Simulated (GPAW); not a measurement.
# BeSe (F-43m): dielectric function

Aim: the dielectric function of BeSe (F-43m), with and without local fields.

Main program and level: GPAW 26.7.0; LDA and many-body steps on it, plane waves.

The database entry behind the starting cell differs from later determinations by our own check (about 1.3 % short), so it need not match the best structure at ambient conditions.

### 1. The starting structure

Symmetry: F-43m, No. 216, cubic system. Conventional cell: a = 5.070 Å, b = 5.070 Å, c = 5.070 Å, α = 90.00°, β = 90.00°, γ = 90.00°. Nearest to Be lie 4 Se at 2.20 Å. Se has 4 Be at 2.20 Å nearest. Farther neighbours and most contacts between anions are not listed.

Structure file:

```xyz
2
Lattice="0.0000 2.5350 2.5350 2.5350 0.0000 2.5350 2.5350 2.5350 0.0000" Properties=species:S:1:pos:R:3 pbc="T T T"
Be    0.0000    0.0000    0.0000
Se    1.2675    1.2675    1.2675
```

The cell and positions come from the Crystallography Open Database and are kept as given unless a step says otherwise.

### 2. Empty states on the mesh, 8×8×8 mesh, 43 bands

This step: GPAW 26.7.0; DFT, LDA, plane waves, PAW.

The sums over transitions need many empty states on a uniform mesh; this step solves for them.

Contents of run.py:

```python
import json
import numpy as np
from gpaw.mpi import world
from gpaw import GPAW

calc = GPAW('gs.gpw').fixed_density(kpts={'size': (8, 8, 8), 'gamma': True},
    nbands=50,
    convergence={'bands': 43},
    txt='nscf.txt')
calc.write('full.gpw', mode='all')
res = {}
kpts = calc.get_ibz_k_points()
res['kpts'] = kpts
res['eigenvalues'] = [calc.get_eigenvalues(kpt=k) for k in range(len(kpts))]
res['n_electrons'] = calc.get_number_of_electrons()

if world.rank == 0:
    with open('result.json', 'w') as f:
        json.dump(res, f, default=lambda x: x.tolist())
```

The run is started by

```console
mpirun -n 4 gpaw python run.py
```

Numbers of over 12 decimals in the logs are rounded to 6 here.

What it wrote:

```text
Diagonalizing LCAO Hamiltonian
Converting LCAO to pw mode
convergence criteria:
- Maximum integral of absolute [eigenst]ate change: 4e-08 eV^2 / valence electron
maximum number of iterations: 100

SCF iterations
|iter     |     time |      energy | eigst |  dens |
|iter:   1|  |             | +4.29 |       |
|iter:   2|  |             | +2.98 |       |
|iter:   3|  |             | +1.94 |       |
[...]
|iter:  11|  |             | -6.54 |       |
|iter:  12|  |             | -7.02 |       |
|iter:  13|  |             | -7.63c|       |
SCF steps: 13
  __  _  _
 | _ |_)|_||  |
 |__||  | ||/\| - 26.7.0

Input parameters:
  mode=PW(ecut=600.0),
  convergence={'bands': 43},
  gpts=array([21, 21, 21]),
  kpts=MonkhorstPack(size=(8, 8, 8), gamma=True),
  maxiter=100,
  nbands=50,
  occupations=Occupations(name='fermi-dirac', width=0.001, fixmagmom=False),
  parallel={},
  xc=XC(name='LDA')
# Writing to full.gpw (mode='all')
  [... matrices ...]

timing:  # [seconds]
  Total: 0.036  # ━━━━━━━━━━━━━━━━━━━━━━━━━━━━━━━━━━━━━━━━━━━━━━━━━━━━━━━━━━━
```

Elapsed: 13 s, on 4 MPI ranks of Arm Neoverse V1, shared host; peak memory 0.64 GiB.

This step gave:

| Property | Result |
| --- | --- |
| gap | 2.383 eV |
| k of the valence top | 0, 0, 0 |
| k of the conduction bottom | 0.5, 0.5, 0 |
| least direct gap | 4.491 eV |
| k points computed | 29 |
| lowest point of the top converged band, above the valence top | 54.2245 eV |

On this mesh the gap is 2.383 eV.

### 3. RPA response

The response function is computed on a frequency grid, with local fields up to the given cutoff.

This step: linear response, RPA, on LDA, plane waves, PAW.

Contents of run.py:

```python
import json
import numpy as np
from gpaw.mpi import world
from gpaw.response.df import DielectricFunction

df = DielectricFunction('full.gpw',
    ecut=50,
    nbands=43,
    eta=0.2,
    frequencies={'type': 'nonlinear', 'domega0': 0.05, 'omega2': 10.0},
    intraband=False,
    txt='df.txt')
res = {'optical': {}, 'eels': []}
for d in 'x':
    y0, y = df.get_dielectric_function(direction=d, xc='RPA', filename=None)
    res['optical'][d] = [y0.real, y0.imag, y.real, y.imag]
res['w'] = df.get_frequencies()
for q_c in [[0.125, 0, 0], [0.25, 0, 0], [0.5, 0, 0], [0.75, 0, 0], [1.25, 0, 0]]:
    res['eels'].append(df.get_eels_spectrum(q_c=q_c, xc='RPA', filename=None))

if world.rank == 0:
    with open('result.json', 'w') as f:
        json.dump(res, f, default=lambda x: x.tolist())
```

The run is started by

```console
mpirun -n 4 gpaw python run.py
```

What it wrote:

```text
Using integrator: PointIntegrator
NonLinearFrequencyDescriptor(from 0.000 to 73.126 eV, 364 points)
Nonperiodic BCs:  [False False False]
Using integrator: PointIntegrator
NonLinearFrequencyDescriptor(from 0.000 to 73.126 eV, 364 points)
Nonperiodic BCs:  [False False False]

Calculating chi0 body with:
    Ground state adapter containing:
    Number of spins: 1
    Number of kpoints: 512
    Number of irreducible kpoints: 29
    Number of completely occupied states: 4
    Number of partially occupied states: 4
    Occupied states memory: 0.565247 M / cpu

    Linear response parametrization:
    q_c: [0.0, 0.0, 0.0]
    Number of frequency points: 364
    Planewave cutoff: 50.0
    Number of bands: 43
    Number of planewaves: 27
    Broadening (eta): 0.2
    comm.size: 4
    kncomm.size: 4
    blockcomm.size: 1

    Memory estimate of potentially large arrays:
        chi0_wGG: 4.049011 M / cpu
Integrating chi0 body.

Symmetries of q_c:
    Direct symmetries (Uq -> q): 24
    Indirect symmetries (TUq -> q): 24
In total 48 allowed symmetries.

  [... matrices ...]
29 groups of equivalent kpoints. 94.3359375% reduction.

Integral kind: spectral function

Calculating chi0 optical extensions with:
    Ground state adapter containing:
    Number of spins: 1
    Number of kpoints: 512
    Number of irreducible kpoints: 29
    Number of completely occupied states: 4
    Number of partially occupied states: 4
    Occupied states memory: 0.565247 M / cpu

    Linear response parametrization:
    Number of frequency points: 364
    Planewave cutoff: 50.0
    Number of bands: 43
    Number of planewaves: 27
    Broadening (eta): 0.2
Integrating chi0 head and wings.

Symmetries of q_c:
    Direct symmetries (Uq -> q): 24
    Indirect symmetries (TUq -> q): 24
In total 48 allowed symmetries.

  [... matrices ...]
29 groups of equivalent kpoints. 94.3359375% reduction.

Integral kind: spectral function wings

Calculating chi0 body with:
    Ground state adapter containing:
    Number of spins: 1
    Number of kpoints: 512
    Number of irreducible kpoints: 29
    Number of completely occupied states: 4
    Number of partially occupied states: 4
    Occupied states memory: 0.565247 M / cpu

    Linear response parametrization:
    q_c: [0.125, 0.0, 0.0]
    Number of frequency points: 364
    Planewave cutoff: 50.0
    Number of bands: 43
    Number of planewaves: 24
    Broadening (eta): 0.2
    comm.size: 4
    kncomm.size: 4
    blockcomm.size: 1

    Memory estimate of potentially large arrays:
        chi0_wGG: 3.19921875 M / cpu
Integrating chi0 body.

Symmetries of q_c:
    Direct symmetries (Uq -> q): 6
    Indirect symmetries (TUq -> q): 0
In total 6 allowed symmetries.

  [... matrices ...]
120 groups of equivalent kpoints. 76.5625% reduction.

Integral kind: spectral function

[... 4 further calls ...]
```

Elapsed: 10 s, on 4 MPI ranks; peak memory 0.79 GiB; 41 s of CPU time.

Numbers from this step:

```
ε at zero frequency           : 5.860
the same without local fields : 6.639
```

The static value is 5.86.

The ε₂ has structure finer than the step of the table below, so its rows give means over 2 eV, whole bins alone (the curve runs from 0 to 39.8 eV). Peaks (eV: height): xx, no local fields 6.2: 19.4; xx, local fields 6.2: 16.6.

RPA, broadening 0.2 eV. Table of ε₂ by photon energy; means over each step:

```
photon energy (eV)  xx, no local fields  xx, local fields
                 2                0.146             0.120
                 4                 1.67              1.37
                 6                 13.3              10.7
                 8                 9.10              8.23
                10                 2.36              2.33
                12                 1.72              1.90
                14                0.897             0.972
                16                0.622             0.677
                18                0.463             0.513
                20                0.301             0.359
                22                0.159             0.236
                24                0.145             0.184
                26                0.114             0.152
                28                0.100             0.149
                30               0.0633             0.129
                32               0.0556             0.126
                34               0.0384            0.0936
                36               0.0301            0.0831
                38               0.0236            0.0651
```

The loss function, xx has structure finer than the step of the table below, so its rows give means over 1 eV, whole bins alone (the curve runs from 0 to 39.8 eV). Peaks (eV: height): 17.6: 2.27, 19.4: 2.99, 21.8: 2.95.

Optical limit, local fields. Table of loss function, xx by energy loss; means over each step:

```
energy loss (eV)  loss function, xx
               1            0.00130
               2            0.00274
               3            0.00464
               4            0.00905
               5             0.0287
               6             0.0600
               7              0.113
               8              0.103
               9              0.115
              10              0.293
              11              0.349
              12              0.325
              13              0.489
              14              0.662
              15              0.975
              16               1.14
              17               1.76
              18               1.89
              19               2.44
              20               2.32
              21               2.30
              22               2.34
              23               1.17
              24              0.909
              25              0.730
              26              0.575
              27              0.446
              28              0.428
              29              0.407
              30              0.334
              31              0.269
              32              0.307
              33              0.251
              34              0.198
              35              0.191
              36              0.173
              37              0.139
              38              0.118
              39              0.113
```

The -Im 1/eps(q) has structure finer than the step of the table below, so its rows give means over 2.5 eV, whole bins alone (the curve runs from 0 to 39.8 eV). Peaks (eV: height): q = 0.268 1/A 19.20: 2.59, 21.80: 2.90; q = 0.537 1/A 21.60: 2.76; q = 1.073 1/A 21.40: 1.87; q = 1.610 1/A 21.60: 0.772, 29.20: 0.947; q = 2.683 1/A 11.60: 0.132, 32.20: 0.278, 36.00: 0.315.

RPA, local fields; q along the first reciprocal vector. Table of -Im 1/eps(q) by energy loss; means over each step:

```
energy loss (eV)  q = 0.268 1/A  q = 0.537 1/A  q = 1.073 1/A  q = 1.610 1/A  q = 2.683 1/A
             2.5        0.00339        0.00301        0.00213        0.00155        0.00124
             5.0         0.0230         0.0193         0.0112         0.0106         0.0157
             7.5         0.0933         0.0702         0.0458         0.0584         0.0652
            10.0          0.206          0.166          0.133          0.147          0.104
            12.5          0.452          0.408          0.272          0.174          0.113
            15.0          0.811          0.706          0.425          0.221          0.118
            17.5           1.65           1.28          0.531          0.292          0.127
            20.0           2.37           2.12           1.19          0.503          0.143
            22.5           1.91           2.00           1.44          0.640          0.154
            25.0          0.828           1.00           1.28          0.694          0.189
            27.5          0.488          0.589           1.03          0.855          0.223
            30.0          0.355          0.413          0.815          0.902          0.258
            32.5          0.242          0.266          0.431          0.828          0.255
            35.0          0.161          0.176          0.266          0.619          0.284
            37.5         0.0957          0.103          0.166          0.397          0.295
```

### 4. ALDA response

This step: linear response, ALDA, on LDA, plane waves, PAW.

run.py, as its differences from that of step 3:

```diff
@@ -14,7 +14,7 @@
 for d in 'x':
-    y0, y = df.get_dielectric_function(direction=d, xc='RPA', filename=None)
+    y0, y = df.get_dielectric_function(direction=d, xc='ALDA', filename=None)
     res['optical'][d] = [y0.real, y0.imag, y.real, y.imag]
 res['w'] = df.get_frequencies()
-for q_c in [[0.125, 0, 0], [0.25, 0, 0], [0.5, 0, 0], [0.75, 0, 0], [1.25, 0, 0]]:
-    res['eels'].append(df.get_eels_spectrum(q_c=q_c, xc='RPA', filename=None))
+for q_c in [[0.5, 0, 0]]:
+    res['eels'].append(df.get_eels_spectrum(q_c=q_c, xc='ALDA', filename=None))
```

The run is started by

```console
mpirun -n 4 gpaw python run.py
```

What it wrote:

```text
Using integrator: PointIntegrator
NonLinearFrequencyDescriptor(from 0.000 to 73.126 eV, 364 points)
Nonperiodic BCs:  [False False False]
Using integrator: PointIntegrator
NonLinearFrequencyDescriptor(from 0.000 to 73.126 eV, 364 points)
Nonperiodic BCs:  [False False False]

Calculating chi0 body with:
    Ground state adapter containing:
    Number of spins: 1
    Number of kpoints: 512
    Number of irreducible kpoints: 29
    Number of completely occupied states: 4
    Number of partially occupied states: 4
    Occupied states memory: 0.565247 M / cpu

    Linear response parametrization:
    q_c: [0.0, 0.0, 0.0]
    Number of frequency points: 364
    Planewave cutoff: 50.0
    Number of bands: 43
    Number of planewaves: 27
    Broadening (eta): 0.2
    comm.size: 4
    kncomm.size: 4
    blockcomm.size: 1

    Memory estimate of potentially large arrays:
        chi0_wGG: 4.049011 M / cpu
Integrating chi0 body.

Symmetries of q_c:
    Direct symmetries (Uq -> q): 24
    Indirect symmetries (TUq -> q): 24
In total 48 allowed symmetries.

  [... matrices ...]
29 groups of equivalent kpoints. 94.3359375% reduction.

Integral kind: spectral function

Calculating chi0 optical extensions with:
    Ground state adapter containing:
    Number of spins: 1
    Number of kpoints: 512
    Number of irreducible kpoints: 29
    Number of completely occupied states: 4
    Number of partially occupied states: 4
    Occupied states memory: 0.565247 M / cpu

    Linear response parametrization:
    Number of frequency points: 364
    Planewave cutoff: 50.0
    Number of bands: 43
    Number of planewaves: 27
    Broadening (eta): 0.2
Integrating chi0 head and wings.

Symmetries of q_c:
    Direct symmetries (Uq -> q): 24
    Indirect symmetries (TUq -> q): 24
[...]
(l,m)   max weight  avg weight  included
      (0,0)   1.00000000  1.00000000  yes
      (1,-1)  0.00000000  0.00000000  yes
      (1,0)   0.00000000  0.00000000  yes
[...]
In total: 1.0 of the surface norm square is covered on average
      In total: 1.0 of the surface norm square could be covered on average

    RSHE of atom 1
      (l,m)   max weight  avg weight  included
[...]
In total: 0.999999 of the surface norm square is covered on average
      In total: 0.999999 of the surface norm square could be covered on average

  [... matrices ...]

Calculating chi0 body with:
    Ground state adapter containing:
    Number of spins: 1
    Number of kpoints: 512
    Number of irreducible kpoints: 29
    Number of completely occupied states: 4
    Number of partially occupied states: 4
    Occupied states memory: 0.565247 M / cpu

    Linear response parametrization:
    q_c: [0.5, 0.0, 0.0]
    Number of frequency points: 364
    Planewave cutoff: 50.0
    Number of bands: 43
    Number of planewaves: 22
    Broadening (eta): 0.2
    comm.size: 4
    kncomm.size: 4
    blockcomm.size: 1

    Memory estimate of potentially large arrays:
        chi0_wGG: 2.688232421875 M / cpu
Integrating chi0 body.

Symmetries of q_c:
    Direct symmetries (Uq -> q): 6
    Indirect symmetries (TUq -> q): 6
In total 12 allowed symmetries.

  [... matrices ...]
65 groups of equivalent kpoints. 87.3046875% reduction.

Integral kind: spectral function

Calculating ALDA kernel
Calculating f(G)
    Calculating PAW corrections

    RSHE of atom 0
      (l,m)   max weight  avg weight  included
[...]
In total: 1.0 of the surface norm square is covered on average
      In total: 1.0 of the surface norm square could be covered on average

    RSHE of atom 1
      (l,m)   max weight  avg weight  included
[...]
(4,1)   0.00000000  0.00000000  yes
      (4,2)   0.00000000  0.00000000  yes
[... further lines of this kind ...]
      In total: 0.999999 of the surface norm square is covered on average
      In total: 0.999999 of the surface norm square could be covered on average
```

Wall time 4.9 s (4 MPI ranks); peak memory 0.79 GiB; 19 s of CPU time.

Numbers from this step:

| Quantity | Value |
| --- | --- |
| ε at zero frequency | 6.219 |
| the same without local fields | 6.639 |

The static value is 6.22.

The ε₂ has structure finer than the step of the table below, so its rows give means over 2 eV, whole bins alone (the curve runs from 0 to 39.8 eV). Peaks (eV: height): xx, no local fields 6.2: 19.4; xx, local fields 6.2: 17.7.

ALDA, broadening 0.2 eV. Table of ε₂ by photon energy; means over each step:

```
photon energy (eV)  xx, no local fields  xx, local fields
                 2                0.146             0.135
                 4                 1.67              1.63
                 6                 13.3              12.0
                 8                 9.10              8.23
                10                 2.36              2.29
                12                 1.72              1.79
                14                0.897             0.926
                16                0.622             0.635
                18                0.463             0.484
                20                0.301             0.339
                22                0.159             0.213
                24                0.145             0.182
                26                0.114             0.148
                28                0.100             0.146
                30               0.0633             0.116
                32               0.0556             0.110
                34               0.0384            0.0779
                36               0.0301            0.0643
                38               0.0236            0.0492
```

(Continued in part 2 of 2.)

[Paths, hosts, dates, memory and timing lines, banners, echoed tables and standing remarks are left out of the program output.]

[Logs are printed without paths, hosts, clocks, repeated set-up lines and the standing remarks that a program may print on its own settings, such as how far it seeks lower states.]

[Runs of the session that timed out or met a known fault of the program may be left out.]

[Hosts, paths, dates, database ids (printed as entryN), source tags and the programs' standing remarks are cut or masked in the printed files.]
